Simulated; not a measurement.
# Optical spectrum of GaN, level by level

Aim: to see which settings the spectrum of GaN depends on, and what each costs. The cell comes from an older database entry, whose edges can differ from later determinations, mostly by under a per cent.

Main program and level: unnamed code; DFT, PBE, plane-wave PAW, default files, scalar-relativistic, independent-particle optical response without local fields.

The database entry behind the starting cell differs from later determinations by our own check (about 0.3 % short, ideal inner coordinate), so it need not match the best structure at ambient conditions.

In doubt: masses and optical values from hybrid runs of this build are listed as unsure, which bears on optical spectra.

## (1) The starting structure

Symmetry: P6_3mc, No. 186, hexagonal system. Conventional cell: a = 3.180 Å, b = 3.180 Å, c = 5.166 Å, α = 90.00°, β = 90.00°, γ = 120.00°. Ga has 4 N at 1.94 to 1.95 Å nearest. N has 4 Ga at 1.94 to 1.95 Å nearest. Farther neighbours and most contacts between anions are not listed.

## (2) Spectrum

The spectrum is a sum over vertical transitions between filled and empty bands at the fixed density, so many empty bands are needed.

File input.yaml:

```yaml
crystal:
  lattice:
    - [3.18, 0.0, 0.0]
    - [-1.59, 2.753960784, 0.0]
    - [0.0, 0.0, 5.166]
  atoms:
    - { symbol: Ga, position: [0.6666666667, 0.3333333333, 0.5] }
    - { symbol: Ga, position: [0.3333333333, 0.6666666667, 0.0] }
    - { symbol: "N", position: [0.6666666667, 0.3333333333, 0.875] }
    - { symbol: "N", position: [0.3333333333, 0.6666666667, 0.375] }
kpoints:
  mp_grid: { grid: [8, 8, 5] }
scf:
  occupations: { method: fixed }
hamiltonian:
  xc: pbe
  pseudopotentials: { kind: paw }
output:
  optics:
    e_range: [0, 20]
    de: 0.05
    sigma: 0.1
    nscf_kmesh: { grid: [9, 9, 5] }
    bands: { spectra_wanted_up_to: 20 }
```

Started as:

```bash
> dft run input.yaml --threads 4 --pin off --max-ram 8192MiB --backend cpu --events-out ev --progress --plain --runs-dir out
```

Numbers of over 12 decimals in the logs are rounded to 6 here.

Output:

```text
[...]
Crystal: 4 atoms, lattice volume = 45.242 Å³
Basis set: ecut = 420 eV, 881 PW (Γ)
Bands: 22, of which v1, the nominal top of the filled ones, is band 18 counted from 1 (17 counted from 0)
[...]
Space group: P63mc (ITA 186), of the structure as read, at distance tolerance 3.6e-5 Å
k-points: 30 of 320 (time reversal used)
[...]
preconditioner: auto → Resta (q_TF=auto, 2.626 Å⁻¹)  ε∞=5.0  [insulator: Δε(μ)=1.958 eV  Ē_g=16.647 eV  n_scr=22 (ndim 8)  ℏωp=33.1 eV  f_vac=0.008  ε∞_Penn≈5.0]
[...]
SCF 1 converged in 9 iterations: F = -8335.795994 eV  dr2 = 2.39e-12
[...]
SCF converged after 9 iterations
Free energy (F): -8335.795994 eV
[...]
Fermi energy:    9.852163 eV
[...]
(head of the table of spectra)
# eps_inf(xx yy zz) = 5.879395 5.879395 5.996837
# eps_inf_bands = all
# eps_inf_summed_bands(xx yy zz) = 5.783925 5.783925 5.901708
# eps_inf_completed(xx yy zz) = 5.879395 5.879395 5.996837
# k_sum = mesh_cells
# eps2_relative_error = 0.0007
# eps_inf_relative_error = 0.0038
# f_sum_n_eff(xx yy zz) = 16.007196 16.007196 16.027257 of n_electrons = 36.000000
# f_sum_n_eff_momentum_only(xx yy zz) = 14.750957 14.750957 14.723039
# n_bands = 44
# n_bands_set_by = photon_energy
# valid_up_to_ev = 32.296259
# evaluated_top_ev = 52.050000
# all_electron_strengths = true
# band_completion = completed
# lanczos_steps = 7
# wanted_up_to_ev = 20.000000
# change_inside_cells = 0.0009 (estimated)
```

It took 26 s on 4 threads of Intel Xeon Platinum 8488C (Sapphire Rapids), shared host; peak memory 0.81 GiB; 1.7 min of CPU time.

Read-outs, printed or worked out from the files:

* electronic dielectric constant ε∞, mean over x, y and z (by symmetry where fewer were run): 5.919
* absorption onset, first axis (α over 10⁴ cm⁻¹, or the direct gap if that lies higher): 1.985 eV
* main peak of Im epsilon, first axis: 7.874 eV
* photocurrent from vertical transitions in a film 500 nm thick on a perfect mirror (two passes), AM1.5G, no front reflection, all carriers collected: 14.52 mA/cm²
* least direct gap on the mesh: 1.964 eV
* bands summed: 44
* spectra valid up to: 32.30 eV
* program's estimate of the k-sum error in Im epsilon: 0.07 %
* electrons in the f-sum: 16.01

The Im ε has structure finer than the step of the table below, so its rows give means over 1 eV, whole bins alone (the curve runs from 0 to 20 eV). Peaks (eV: height): E ∥ x or y 6.6: 8.32, 7.8: 9.02, 9.1: 7.44, 11.0: 7.56; E ∥ z 5.8: 9.69, 7.8: 8.80, 9.8: 6.80, 10.8: 11.1, 11.5: 9.20.

The Im ε by photon energy; means over each step:

```tsv
photon energy (eV)	E ∥ x or y	E ∥ z
1	0	0
2	0.425	0.388
3	1.27	1.38
4	1.53	1.74
5	2.46	2.42
6	6.14	7.95
7	6.84	7.15
8	7.67	6.69
9	6.16	4.11
10	5.10	4.92
11	6.53	8.55
12	5.14	5.02
13	2.38	1.99
14	1.81	1.66
15	1.23	1.52
16	0.854	0.935
17	0.821	0.654
18	0.703	0.638
19	0.631	0.591
```

## (3) Base functional on a coarse mesh, 7×7×4

To tell the functional's effect from that of the sum over k, the base functional is repeated as a sum at the points of a coarse mesh.

input.yaml, the sections that differ from step 2:

```yaml
kpoints:
  mp_grid: { grid: [5, 5, 3] }
scf:
  occupations: { method: fixed }
  n_extra_bands: 16
output:
  optics:
    e_range: [0, 12]
    de: 0.05
    sigma: 0.2
    nscf_kmesh: { grid: [7, 7, 4] }
    kdotp_interpolation: "off"
    bands: scf
# crystal, hamiltonian: as in step 2
```

Output:

```text
[...]
Crystal: 4 atoms, lattice volume = 45.242 Å³
Basis set: ecut = 420 eV, 881 PW (Γ)
Bands: 34, of which v1, the nominal top of the filled ones, is band 18 counted from 1 (17 counted from 0)
[...]
k-points: 10 of 75 (time reversal used)
[...]
SCF 1 converged in 8 iterations: F = -8335.777647 eV  dr2 = 9.34e-12
[...]
SCF converged after 8 iterations
Free energy (F): -8335.777647 eV
[...]
Fermi energy:    9.861173 eV
[...]
(head of the table of spectra)
# eps_inf(xx yy zz) = 6.007545 6.007545 6.061662
# eps_inf_bands = summed_by_request
# eps_inf_summed_bands(xx yy zz) = 6.007545 6.007545 6.061662
# k_sum = mesh_points (output.optics.kdotp_interpolation: off)
# eps_inf_relative_error = 0.0793
# f_sum_n_eff(xx yy zz) = 13.838669 13.838669 13.798755 of n_electrons = 36.000000
# f_sum_n_eff_momentum_only(xx yy zz) = 13.488326 13.488326 13.380865
# n_bands = 34
# valid_up_to_ev = 21.239426
# evaluated_top_ev = 41.200000
# all_electron_strengths = true
```

Elapsed: 1.4 s, on 4 threads; peak memory 0.37 GiB.

Read-outs, printed or worked out from the files:

| Quantity | Value |
| --- | --- |
| electronic dielectric constant ε∞, mean over x, y and z (by symmetry where fewer were run) | 6.026 |
| least direct gap on the mesh | 1.961 eV |
| bands summed | 34 |
| spectra valid up to | 21.24 eV |
| electrons in the f-sum | 13.84 |

The sum runs over mesh points 0.33 Å⁻¹ apart with no interpolation, so peaks are partly noise of the mesh, and static values can be far off.

The runs together, line E ∥ x or y. Im ε, E ∥ x or y against photon energy; read off at these points:

```tsv
photon energy (eV)	base run	base functional on a coarse mesh, 7×7×4
1.00	0	0
1.50	0	0.0174
2.00	0.307	3.38
2.50	1.08	0.00245
3.00	1.29	0.239
3.50	1.40	2.70
4.00	1.52	0.449
4.50	1.70	1.92
5.00	2.15	1.66
5.50	4.61	6.40
5.70	6.64	5.26
6.00	6.00	2.79
6.50	7.93	12.1
6.60	8.32	12.5
7.00	6.45	5.22
7.50	6.27	3.61
7.80	8.77	12.0
7.85	9.02	11.7
8.00	8.70	9.61
8.50	5.30	4.19
9.00	7.38	5.37
9.50	6.25	5.26
10.00	4.92	8.12
10.50	4.26	3.33
11.00	7.56	7.68
11.50	6.78	5.26
12.00	4.98	4.83
12.50	3.44	-
13.00	2.24	-
13.50	1.96	-
14.00	1.91	-
14.50	1.53	-
15.00	1.21	-
15.50	1.05	-
16.00	0.845	-
16.50	0.733	-
17.00	0.978	-
17.50	0.687	-
18.00	0.722	-
18.50	0.682	-
19.00	0.633	-
19.50	0.545	-
20.00	0.516	-
```

ε∞ goes from 5.92 to 6.03 and the least direct gap stays at 1.96 eV, in 5.4 % of the base run's time. The lines are 0.2 eV wide here and 0.1 eV there, which moves peaks by itself. This run lacks the estimate for the higher bands; the summed bands alone gave 5.82 in the other.

## (4) Hybrid HSE06

With a share of exact exchange the empty bands move up; the electron-hole attraction is still left out at this level.

This step: DFT, HSE06, plane-wave PAW, default files, scalar-relativistic, independent-particle optical response without local fields.

Changes to input.yaml since step 3:

```diff
@@ -16,3 +16,3 @@
 hamiltonian:
-  xc: pbe
+  xc: hse06
   pseudopotentials: { kind: paw }
@@ -24,3 +24,2 @@
     nscf_kmesh: { grid: [7, 7, 4] }
-    kdotp_interpolation: "off"
     bands: scf
```

Output:

```text
[...]
Crystal: 4 atoms, lattice volume = 45.242 Å³
Basis set: ecut = 420 eV, 881 PW (Γ)
Bands: 34, of which v1, the nominal top of the filled ones, is band 18 counted from 1 (17 counted from 0)
[...]
k-points: 10 of 75 (time reversal used)
[...]
SCF 4 converged in 4 iterations: F = -8336.805555 eV  dr2 = 5.56e-13
[...]
Free energy (F): -8336.805555 eV
[...]
Fermi energy:    9.021078 eV
[...]
(head of the table of spectra)
# eps_inf(xx yy zz) = 4.610028 4.610028 4.668403
# eps_inf_bands = summed_by_request
# eps_inf_summed_bands(xx yy zz) = 4.610028 4.610028 4.668403
# k_sum = mesh_points (a hybrid's exchange is known at the k-points alone)
# f_sum_n_eff(xx yy zz) = 15.411504 15.411504 15.371841 of n_electrons = 36.000000
# f_sum_n_eff_momentum_only(xx yy zz) = 11.804443 11.804443 11.728013
# n_bands = 34
# valid_up_to_ev = 17.603351
# evaluated_top_ev = 45.100000
# all_electron_strengths = true
```

It took 5 min on 4 threads; peak memory 0.89 GiB; 19 min of CPU time.

Read-outs, printed or worked out from the files:

```
electronic dielectric constant ε∞, mean over x, y and z (by symmetry where fewer were run) : 4.629
least direct gap on the mesh                                                               : 3.240 eV
spectra valid up to                                                                        : 17.60 eV
electrons in the f-sum                                                                     : 15.41
```

The sum runs over mesh points 0.33 Å⁻¹ apart with no interpolation, so peaks are partly noise of the mesh and static values carry its error.

The Im ε, E ∥ x or y has structure finer than the step of the table below, so its rows give means over 0.25 eV, whole bins alone (the curve runs from 0 to 12 eV). Peaks (eV: height): yardstick 3.350: 4.42, 5.350: 6.97, 6.550: 12.6, 7.800: 12.0, 9.200: 8.16, 9.900: 8.77, 10.900: 7.80; hybrid HSE06 4.650: 3.32, 5.650: 2.57, 6.850: 6.39, 8.000: 9.07, 9.250: 9.86, 10.950: 7.82, 11.550: 8.37.

The runs together, line E ∥ x or y. Im ε, E ∥ x or y against photon energy; means over each step:

```tsv
photon energy (eV)	yardstick	hybrid HSE06
1.25	1.3e-4	0
1.50	0.0511	0
1.75	1.33	0
2.00	2.96	0
2.25	0.631	0
2.50	0.0106	2.7e-5
2.75	0.00447	0.0148
3.00	0.409	0.520
3.25	3.20	1.52
3.50	2.66	0.426
3.75	0.239	0.00974
4.00	0.623	0.00112
4.25	2.68	0.163
4.50	2.02	1.96
4.75	1.59	2.43
5.00	2.01	0.319
5.25	5.75	0.125
5.50	6.39	1.51
5.75	4.96	2.19
6.00	2.83	1.20
6.25	4.04	1.16
6.50	11.4	2.09
6.75	10.3	5.41
7.00	5.66	5.23
7.25	4.50	3.15
7.50	4.39	2.67
7.75	10.7	4.58
8.00	9.64	8.69
8.25	5.80	8.52
8.50	4.27	6.47
8.75	4.28	4.14
9.00	5.53	4.30
9.25	7.69	9.04
9.50	5.63	7.34
9.75	7.43	6.15
10.00	7.86	3.73
10.25	4.05	3.76
10.50	3.57	4.19
10.75	6.79	5.56
11.00	7.63	6.83
11.25	6.66	4.43
11.50	5.46	7.63
11.75	6.00	6.42
```

Against “base functional on a coarse mesh, 7×7×4”: ε∞ goes from 6.03 to 4.63 and the least direct gap goes from 1.96 to 3.24 eV, at 213 times that run's time.

## (5) Functional LDA

The cell stays as it is, so only the potential changes with the functional.

This step: DFT, LDA, plane-wave PAW, default files, scalar-relativistic, independent-particle optical response without local fields.

Changes to input.yaml since step 4:

```diff
@@ -11,8 +11,7 @@
 kpoints:
-  mp_grid: { grid: [5, 5, 3] }
+  mp_grid: { grid: [8, 8, 5] }
 scf:
   occupations: { method: fixed }
-  n_extra_bands: 16
 hamiltonian:
-  xc: hse06
+  xc: lda
   pseudopotentials: { kind: paw }
@@ -20,6 +19,6 @@
   optics:
-    e_range: [0, 12]
+    e_range: [0, 20]
     de: 0.05
-    sigma: 0.2
-    nscf_kmesh: { grid: [7, 7, 4] }
-    bands: scf
+    sigma: 0.1
+    nscf_kmesh: { grid: [9, 9, 5] }
+    bands: { spectra_wanted_up_to: 20 }
```

Output:

```text
[...]
Crystal: 4 atoms, lattice volume = 45.242 Å³
Basis set: ecut = 420 eV, 881 PW (Γ)
Bands: 22, of which v1, the nominal top of the filled ones, is band 18 counted from 1 (17 counted from 0)
[...]
k-points: 30 of 320 (time reversal used)
[...]
SCF 1 converged in 9 iterations: F = -8164.172539 eV  dr2 = 3.37e-12
[...]
SCF converged after 9 iterations
Free energy (F): -8164.172539 eV
[...]
Fermi energy:    9.481835 eV
[...]
(head of the table of spectra)
# eps_inf(xx yy zz) = 5.989824 5.989824 6.096092
# eps_inf_bands = all
# eps_inf_summed_bands(xx yy zz) = 5.893691 5.893691 6.000324
# eps_inf_completed(xx yy zz) = 5.989824 5.989824 6.096092
# k_sum = mesh_cells
# eps2_relative_error = 0.0006
# eps_inf_relative_error = 0.0038
# f_sum_n_eff(xx yy zz) = 16.011398 16.011398 16.034233 of n_electrons = 36.000000
# f_sum_n_eff_momentum_only(xx yy zz) = 14.797019 14.797019 14.769511
# n_bands = 44
# n_bands_set_by = photon_energy
# valid_up_to_ev = 32.202015
# evaluated_top_ev = 51.800000
# all_electron_strengths = true
# band_completion = completed
# lanczos_steps = 7
# wanted_up_to_ev = 20.000000
# change_inside_cells = 0.0010 (estimated)
```

Elapsed: 26 s, on 4 threads; peak memory 0.8 GiB; 1.7 min of CPU time.

This step gave:

* electronic dielectric constant ε∞, mean over x, y and z (by symmetry where fewer were run): 6.025
* absorption onset, first axis (α over 10⁴ cm⁻¹, or the direct gap if that lies higher): 1.994 eV
* main peak of Im epsilon, first axis: 7.742 eV
* photocurrent from vertical transitions in a film 500 nm thick on a perfect mirror (two passes), AM1.5G, no front reflection, all carriers collected: 14.34 mA/cm²
* least direct gap on the mesh: 1.973 eV
* bands summed: 44
* spectra valid up to: 32.20 eV
* program's estimate of the k-sum error in Im epsilon: 0.06 %
* electrons in the f-sum: 16.01

The Im ε, E ∥ x or y has structure finer than the step of the table below, so its rows give means over 1 eV, whole bins alone (the curve runs from 0 to 20 eV). Peaks (eV: height): base run 6.6: 8.32, 7.8: 9.02, 9.1: 7.44, 11.0: 7.56; functional LDA 6.5: 8.73, 7.8: 9.48, 8.9: 7.52, 10.8: 7.55.

The runs together, line E ∥ x or y. The Im ε, E ∥ x or y by photon energy; means over each step:

```tsv
photon energy (eV)	base run	functional LDA
1	0	0
2	0.425	0.418
3	1.27	1.28
4	1.53	1.55
5	2.46	2.79
6	6.14	6.57
7	6.84	7.00
8	7.67	7.77
9	6.16	6.55
10	5.10	4.96
11	6.53	6.88
12	5.14	4.68
13	2.38	2.24
14	1.81	1.75
15	1.23	1.16
16	0.854	0.814
17	0.821	0.801
18	0.703	0.688
19	0.631	0.635
```

ε∞ goes from 5.92 to 6.03, the least direct gap goes from 1.96 to 1.97 eV, the onset stays at 1.99 eV and the main peak goes from 7.87 to 7.74 eV, at about the same cost.

[end of part 1 of 2]

[Logs are printed without paths, hosts, clocks, repeated set-up lines and the standing remarks that a program may print on its own settings, such as how far it seeks lower states.]

[Hosts, paths, dates, database ids (printed as entryN), source tags and the programs' standing remarks are cut or masked in the printed files.]
